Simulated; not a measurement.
# The (110) face of MoSi2 (12-atom slab): surface electronic structure, part 3 of 3

How far below the vacuum do the levels of the (110) face of MoSi2 (12-atom slab) lie, and where along the normal do they sit?

DFT, PBE, plane-wave PAW, scalar-relativistic; PAW set soft_1.

So far, work function, upper face (eV): step 3 (relaxation) 4.20.

## (4) Layer-resolved bands, DOS and potential (continued)

Regions along c: top from 13.1 to 18.8 Å, middle from 9.7 to 13.1 Å.

States with weight above 0.08 nearest the zero at (½,0) of the zone, within the window kept, -8.0 to 2.9 eV (levels that the program groups as degenerate share a row):

```tsv
E (eV)	weight, total	weight, top	weight, middle
-1.26	1.00	0.33	0.33
-1.09	1.00	0.39	0.23
-0.56	1.00	0.38	0.24
-0.54	1.00	0.43	0.13
-0.49	1.00	0.21	0.57
-0.24	1.00	0.20	0.59
-0.18	1.00	0.30	0.39
0.26	1.00	0.20	0.60
0.80	1.00	0.32	0.37
1.22	1.00	0.28	0.44
```

States with weight above 0.08 nearest the zero at Γ of the zone, within the window kept, -8.0 to 2.9 eV (levels that the program groups as degenerate share a row):

```tsv
E (eV)	weight, total	weight, top	weight, middle
-1.78	1.00	0.30	0.40
-1.44	1.00	0.23	0.54
-0.85	1.00	0.40	0.20
0.23	1.00	0.36	0.28
0.38	1.00	0.47	0.06
0.42	1.00	0.30	0.40
0.49	1.00	0.45	0.09
0.52	1.00	0.46	0.07
0.70	1.00	0.37	0.26
0.75	1.00	0.48	0.05
```

States with weight above 0.08 nearest the zero at (0,½) of the zone, within the window kept, -8.0 to 2.9 eV (levels that the program groups as degenerate share a row):

```tsv
E (eV)	weight, total	weight, top	weight, middle
-2.89	2.00	0.58	0.84
-2.23	2.00	0.21	1.56
-1.89	2.00	0.60	0.79
-1.69	2.00	0.91	0.17
-1.44	2.00	0.73	0.53
-0.47	2.00	0.54	0.92
0.84	2.00	0.84	0.32
1.92	2.00	0.55	0.89
2.42	2.00	0.58	0.84
2.54	2.00	0.55	0.89
```

States with weight above 0.08 nearest the zero at (½,½) of the zone, within the window kept, -8.0 to 2.9 eV (levels that the program groups as degenerate share a row):

```tsv
E (eV)	weight, total	weight, top	weight, middle
-2.89	2.00	0.58	0.84
-2.23	2.00	0.21	1.56
-1.89	2.00	0.60	0.79
-1.69	2.00	0.91	0.17
-1.44	2.00	0.73	0.53
-0.47	2.00	0.54	0.92
0.84	2.00	0.84	0.32
1.92	2.00	0.55	0.89
2.42	2.00	0.58	0.84
2.54	2.00	0.55	0.89
```

The largest force component on a free atom is 0.031 eV/Å, a little over the usual target of 0.03 eV/Å. At the Fermi level the DOS is 5.22 states/eV a cell, and on the broadened curves Mo 4d holds 60 % of the total there.

## (5) Z+1 stand-in on atom 2

System of this step: Si7Mo4P. The cell holds 12 atoms: 4 Mo, 1 P and 7 Si. Cell: a = 4.535 Å, b = 4.525 Å, c = 22.788 Å, α = 90.0°, β = 90.0°, γ = 119.9°. It derives from Si2Mo. Regions: L1, 3 atoms (1 P, 1 Si and 1 Mo); L2, 3 atoms (1 Mo and 2 Si); L3, 3 atoms (1 Mo and 2 Si); rest, 3 atoms (1 Mo and 2 Si). Vacuum lies along c.

An atom with a screened core hole acts much like the next element, so total energies with that element on different sites give core-level shifts.

Contents of input.yaml:

```yaml
crystal:
  lattice:
    - [4.5352872291, 0.0, 0.0]
    - [-2.2578503814, 3.9220035256, 0.0]
    - [0.0, 0.0, 22.7882250994]
  atoms:
    - { symbol: Mo, position: [1.0, 1.0, 0.6450126966] }
    - { symbol: P, position: [0.3255051425, 0.6627525712, 0.6495695672] }
    - { symbol: Si, position: [0.6744948575, 0.3372474288, 0.6495695672] }
    - { symbol: Mo, position: [1.0, 0.5, 0.549647168] }
    - { symbol: Si, position: [0.334, 0.167, 0.549647168] }
    - { symbol: Si, position: [0.666, 0.833, 0.549647168] }
    - { symbol: Mo, position: [1.0, 1.0, 0.450352832] }
    - { symbol: Si, position: [0.334, 0.667, 0.450352832] }
    - { symbol: Si, position: [0.666, 0.333, 0.450352832] }
    - { symbol: Mo, position: [1.0, 0.5, 0.3549873034] }
    - { symbol: Si, position: [0.3255051425, 0.1627525712, 0.3504304328] }
    - { symbol: Si, position: [0.6744948575, 0.8372474288, 0.3504304328] }
kpoints:
  mp_grid: { grid: [10, 10, 1] }
scf:
  occupations: { method: fermi_dirac, width: 0.05 }
  n_extra_bands: 13
hamiltonian:
  xc: pbe
  pseudopotentials: { kind: paw, paw: { folder: soft_1 } }
output:
  forces: true
  write_potential: true
  volumetric_format: []
efield:
  axis: 3
  dipole_correction: true
```

Command:

```console
$ dft run input.yaml --threads 4 --pin off --max-ram 14336MiB --backend cpu --events-out ev --progress --plain --runs-dir out
```

Numbers of over 12 decimals in the logs are rounded to 6 here.

What it wrote:

```text
[...]
Crystal: 12 atoms, lattice volume = 405.344 Å³
Basis set: ecut = 420 eV, 7927 PW (Γ), exchange–correlation on 64×64×320 points (8 copies of the dense FFT grid, shifted against one another)
Bands: 58, of which v1, the nominal top of the filled ones, is band 45 counted from 1 (44 counted from 0)
Symmetry: 2 space group operations
[...]
k-points: 31 of 100 (time reversal used)
[...]
SCF iter   1: F=—  HF=-25037.288584 eV  |F-HF|=—  |Δ(HF+E_count)|=         —  Δρ=5.33e-2  dr2=3.00e1  ethr=3.10e-3  p=0.000 e·Å  D=6.34e-9 V/Å  ΔV_dip=-0.00 eV  dr2_dipole=2.35e-1  V_vac-E_F(+/−)=6.58/6.58 eV  ⟨swp⟩=12.4  Hψ=11318  notcnv=0  defer=26
efield: sawtooth ramp at fractional position 0.9500 (placed from the atoms, in the widest stretch of the axis that holds none; the zero of the levels goes with the place), width 0.1000; the density the first Hamiltonian is built on has a dipole p = 0.000 e·Å; the dipole correction subtracts the counter field D = 6.34e-9 V/Å, which shifts the + side's vacuum level by -0.00 eV against the − side's; the planar-averaged density in the ramp window peaks in size at 1.7e-6 e/Å³
[...]
SCF iter   2: F=—  HF=-25037.405171 eV  |F-HF|=—  |Δ(HF+E_count)|=   1.17e-1  Δρ=5.88e-2  dr2=2.90e1  ethr=3.10e-3  p=0.042 e·Å  D=1.88e-2 V/Å  ΔV_dip=-0.43 eV  dr2_dipole=4.57e-1  V_vac-E_F(+/−)=3.83/4.26 eV  ⟨swp⟩=5.9  Hψ=5222  notcnv=0  defer=125
[...]
SCF iter  11: F=-25031.957840 eV  HF=-25031.957840 eV  |F-HF|=2.55e-8  |Δ(HF+E_count)|=   7.25e-7  Δρ=2.63e-6  dr2=5.23e-8  ethr=1.12e-10  p=-0.012 e·Å  D=-5.42e-3 V/Å  ΔV_dip=0.12 eV  dr2_dipole=4.94e-9  V_vac-E_F(+/−)=4.33/4.21 eV  ⟨swp⟩=29.8  Hψ=18935  notcnv=0
SCF 1 converged in 11 iterations: F = -25031.957840 eV  dr2 = 5.23e-8
[...]
SCF converged after 11 iterations
Free energy (F): -25031.957840 eV
[...]
Internal energy: -25031.920176 eV  (E = F + TS)
E sigma→0 (E₀):  -25031.939008 eV
Entropy (-TS):   -0.037664 eV (-3.139 meV/atom)
Fermi energy:    3.743004 eV
Dipole field:    D = -0.005482 V/Å  (p = -0.012281 e·Å, saw-weighted, corrected)
Work function:   Φ+ = 4.3330 eV   Φ− = 4.2081 eV
Levels:          The Fermi level and band energies are counted from a zero that moves with the ramp; work functions are not
[...]
--- Forces (eV/Å), atoms counted from 1 ---
  atom   1  Mo     0.19279937     0.11099228    -0.67288189
  atom   2  P     -0.33364966    -0.19207811     0.15319705
  atom   3  Si    -0.14127402    -0.08132976     0.20344008
  atom   4  Mo     0.30267062     0.17424384     0.05259688
  atom   5  Si    -0.10970527    -0.06315601     0.27209739
  atom   6  Si     0.13855399     0.07976387     0.30758144
  atom   7  Mo    -0.00677945    -0.00390285     0.51320588
  atom   8  Si    -0.24218850    -0.13942502    -0.39207916
  atom   9  Si     0.20454393     0.11775349    -0.42808178
  atom  10  Mo     0.00284432     0.00163744     0.04055434
  atom  11  Si     0.03956412     0.02277659    -0.02457486
  atom  12  Si    -0.04743558    -0.02730810    -0.02498781
  max |Σ_I F_I| component: 6.76e-5 eV/Å
--- Band table (eV; the first three rows and the last of 31) ---
  k-point 0: bands = [... 41 lower, 3.3807, 3.8563, 4.0337, 4.1318, 4.2013, 4.2687, 4.4070, 6.8151, ... 9 higher]
  k-point 1: bands = [... 41 lower, 3.3071, 3.5312, 3.8674, 3.8921, 4.0671, 4.1947, 4.2203, 6.3130, ... 9 higher]
  k-point 2: bands = [... 41 lower, 2.9908, 3.2348, 3.4565, 3.6360, 3.7672, 3.9186, 4.3034, 5.6277, ... 9 higher]
  k-point 30: bands = [... 41 lower, 3.1626, 3.1963, 3.4104, 3.5304, 3.9394, 4.5098, 4.8729, 5.0945, ... 9 higher]
```

The job ended after 57 s (4 threads of Intel Xeon at 2.50GHz (Skylake/Cascade Lake), shared host; peak memory 1.1 GiB; 3.6 min of CPU time).

This step gave:

| Item | Value |
| --- | --- |
| free energy | -25031.9578 eV |
| energy at zero smearing | -25031.9390 eV |
| smearing term TS | 0.03766 eV |
| Fermi energy | 3.743 eV |
| symmetry operations | 2 |

## (6) Z+1 stand-in on atom 6

System of this step: Si7Mo4P. The cell holds 12 atoms: 4 Mo, 7 Si and 1 P. Its edges and angles: a = 4.535 Å, b = 4.525 Å, c = 22.788 Å, α = 90.0°, β = 90.0°, γ = 119.9°. It derives from Si2Mo. Regions: L1, 3 atoms (2 Si and 1 Mo); L2, 3 atoms (1 Mo, 1 P and 1 Si); L3, 3 atoms (1 Mo and 2 Si); rest, 3 atoms (1 Mo and 2 Si). Vacuum lies along c.

The same swap on atom 6.

input.yaml: that of step 5 with these lines changed.

```diff
@@ -7,3 +7,3 @@
     - { symbol: Mo, position: [1.0, 1.0, 0.6450126966] }
-    - { symbol: P, position: [0.3255051425, 0.6627525712, 0.6495695672] }
+    - { symbol: Si, position: [0.3255051425, 0.6627525712, 0.6495695672] }
     - { symbol: Si, position: [0.6744948575, 0.3372474288, 0.6495695672] }
@@ -11,3 +11,3 @@
     - { symbol: Si, position: [0.334, 0.167, 0.549647168] }
-    - { symbol: Si, position: [0.666, 0.833, 0.549647168] }
+    - { symbol: P, position: [0.666, 0.833, 0.549647168] }
     - { symbol: Mo, position: [1.0, 1.0, 0.450352832] }
```

What it wrote:

```text
[...]
Crystal: 12 atoms, lattice volume = 405.344 Å³
Basis set: ecut = 420 eV, 7927 PW (Γ), exchange–correlation on 64×64×320 points (8 copies of the dense FFT grid, shifted against one another)
Bands: 58, of which v1, the nominal top of the filled ones, is band 45 counted from 1 (44 counted from 0)
Symmetry: 2 space group operations
[...]
k-point 0: bands = [... 41 lower, 3.8037, 4.0510, 4.1285, 4.1289, 4.2656, 4.3270, 4.4755, 6.1805, ... 9 higher]
  k-point 1: bands = [... 41 lower, 3.7121, 3.7762, 3.9820, 4.0140, 4.0689, 4.2336, 4.2762, 5.7029, ... 9 higher]
  k-point 2: bands = [... 41 lower, 3.0386, 3.5865, 3.6706, 3.8184, 3.8618, 4.0394, 4.3596, 5.0529, ... 9 higher]
  k-point 30: bands = [... 41 lower, 3.0697, 3.1577, 3.2563, 3.3103, 3.5524, 4.4455, 4.7838, 4.8519, ... 9 higher]
[key lines of the parts left out:]
SCF converged after 11 iterations
Free energy (F): -25031.589415 eV
Fermi energy:    3.869009 eV
Dipole field:    D = -0.004739 V/Å  (p = -0.010616 e·Å, saw-weighted, corrected)
Work function:   Φ+ = 4.2918 eV   Φ− = 4.1838 eV
```

The job ended after 53 s (4 threads; peak memory 1.1 GiB).

This step gave:

```
free energy             : -25031.5894 eV
energy at zero smearing : -25031.5675 eV
smearing term TS        : 0.04383 eV
Fermi energy            : 3.869 eV
```

## (7) Z+1 stand-in on atom 9

System of this step: Si7Mo4P. The cell holds 12 atoms: 4 Mo, 7 Si and 1 P. Cell: a = 4.535 Å, b = 4.525 Å, c = 22.788 Å, α = 90.0°, β = 90.0°, γ = 119.9°. It derives from Si2Mo. Regions: L1, 3 atoms (2 Si and 1 Mo); L2, 3 atoms (1 Mo and 2 Si); L3, 3 atoms (1 Mo, 1 P and 1 Si); rest, 3 atoms (1 Mo and 2 Si). Vacuum lies along c.

The same swap on atom 9.

input.yaml: that of step 6 with these lines changed.

```diff
@@ -11,6 +11,6 @@
     - { symbol: Si, position: [0.334, 0.167, 0.549647168] }
-    - { symbol: P, position: [0.666, 0.833, 0.549647168] }
+    - { symbol: Si, position: [0.666, 0.833, 0.549647168] }
     - { symbol: Mo, position: [1.0, 1.0, 0.450352832] }
     - { symbol: Si, position: [0.334, 0.667, 0.450352832] }
-    - { symbol: Si, position: [0.666, 0.333, 0.450352832] }
+    - { symbol: P, position: [0.666, 0.333, 0.450352832] }
     - { symbol: Mo, position: [1.0, 0.5, 0.3549873034] }
```

What it wrote:

```text
[...]
Crystal: 12 atoms, lattice volume = 405.344 Å³
Basis set: ecut = 420 eV, 7927 PW (Γ), exchange–correlation on 64×64×320 points (8 copies of the dense FFT grid, shifted against one another)
Bands: 58, of which v1, the nominal top of the filled ones, is band 45 counted from 1 (44 counted from 0)
Symmetry: 2 space group operations
[...]
k-point 0: bands = [... 41 lower, 3.8037, 4.0510, 4.1285, 4.1289, 4.2656, 4.3270, 4.4755, 6.1805, ... 9 higher]
  k-point 1: bands = [... 41 lower, 3.7121, 3.7762, 3.9820, 4.0140, 4.0689, 4.2336, 4.2762, 5.7029, ... 9 higher]
  k-point 2: bands = [... 41 lower, 3.0386, 3.5865, 3.6706, 3.8184, 3.8618, 4.0394, 4.3596, 5.0529, ... 9 higher]
  k-point 30: bands = [... 41 lower, 3.0697, 3.1577, 3.2563, 3.3103, 3.5524, 4.4455, 4.7838, 4.8519, ... 9 higher]
[key lines of the parts left out:]
SCF converged after 11 iterations
Free energy (F): -25031.589415 eV
Fermi energy:    3.869008 eV
Dipole field:    D = 0.004739 V/Å  (p = 0.010615 e·Å, saw-weighted, corrected)
Work function:   Φ+ = 4.1838 eV   Φ− = 4.2918 eV
```

Run time: 53 s. Hardware: 4 threads; peak memory 1.1 GiB.

## (8) Shifts from the Z+1 runs

An atom with a screened core hole acts like the next element, so the difference of two such total energies is the shift between the two sites; positive is more bound. Shifts count from the last listed atom of each element.

```tsv
atom	region	replaced by	shell meant	free energy (eV)	shift (eV)
Si2	layer 1	P	2p	-25031.958	-0.37
Si6	layer 2	P	2p	-25031.589	-0.00
Si9	layer 3	P	2p	-25031.589	+0.00
```

The stand-in's nearest image is 4.5 Å away. The method gives no absolute levels and the same shift for every shell of an atom. Sites with equal energies can be equivalent by symmetry.

## (9) What came out

- work function: 4.19 eV
- states held at the top: 0.38 eV at Γ (47 % on each face); 0.75 eV at Γ (48 % on each face)
- Mo 4d centre of the filled part above −10 eV, from the plotted curve, layer 1: -2.44 eV
- Mo 4d centre of the filled part above −10 eV, from the plotted curve, layer 3: -3.01 eV
- Si core shifts among the listed atoms, from the last listed one: -0.37 to +0.00 eV

What this shows: The Fermi level of the (110) face of MoSi2 (12-atom slab) lies 4.19 eV below the vacuum. 2 levels of weight over 0.3 between −3.0 and 2.9 eV at the labelled points keep to the outer layers (over 36 % in the top region, under 6 % in the middle), as surface states do (in so thin a slab a quantum-well level with a node in the middle can look the same); of these the nearest to the zero is at 0.38 eV (Γ), an empty state that only inverse or two-photon photoemission would see. Core shifts by the Z+1 route: Si -0.37 to +0.00 eV. Among the sites run, the most bound Si 2p level is that of Si9 (layer 3), tied with Si6, bonded to 5 Mo and 5 Si; the least bound, 0.37 eV shallower, that of Si2 (layer 1), bonded to 4 Mo and 4 Si. At 21.2 eV the valence spectrum has its highest listed peaks within 10.8 eV at 0.5 eV (Mo 4d) and 1.9 eV (Mo 4d). At 1486.7 eV the valence spectrum has its highest listed peaks within 13 eV at 0.5 eV (Mo 4d), 1.9 eV (Mo 4d) and 8.6 eV (Si 3s). The shell named is the one with most of the intensity, cross sections included, not always the one with most states there. In the main run, from 1486.7 eV towards hard X-rays the Si 3s share grows by 34 points, as its cross section falls more slowly with photon energy than those of the shells it gains on. The slab's own atoms span 6.8 Å, so bulk bands appear as a few quantum-well levels, and states of the two faces can mix.

[Logs are printed without paths, hosts, clocks, repeated set-up lines and the standing remarks that a program may print on its own settings, such as how far it seeks lower states.]

[Hosts, paths, dates, database ids (printed as entryN), source tags and the programs' standing remarks are cut or masked in the printed files.]

[Maps of the electrostatic potential energy from the program leave out the sawtooth potential of an applied field or a dipole correction, so their vacuum need not be flat; work functions include it.]
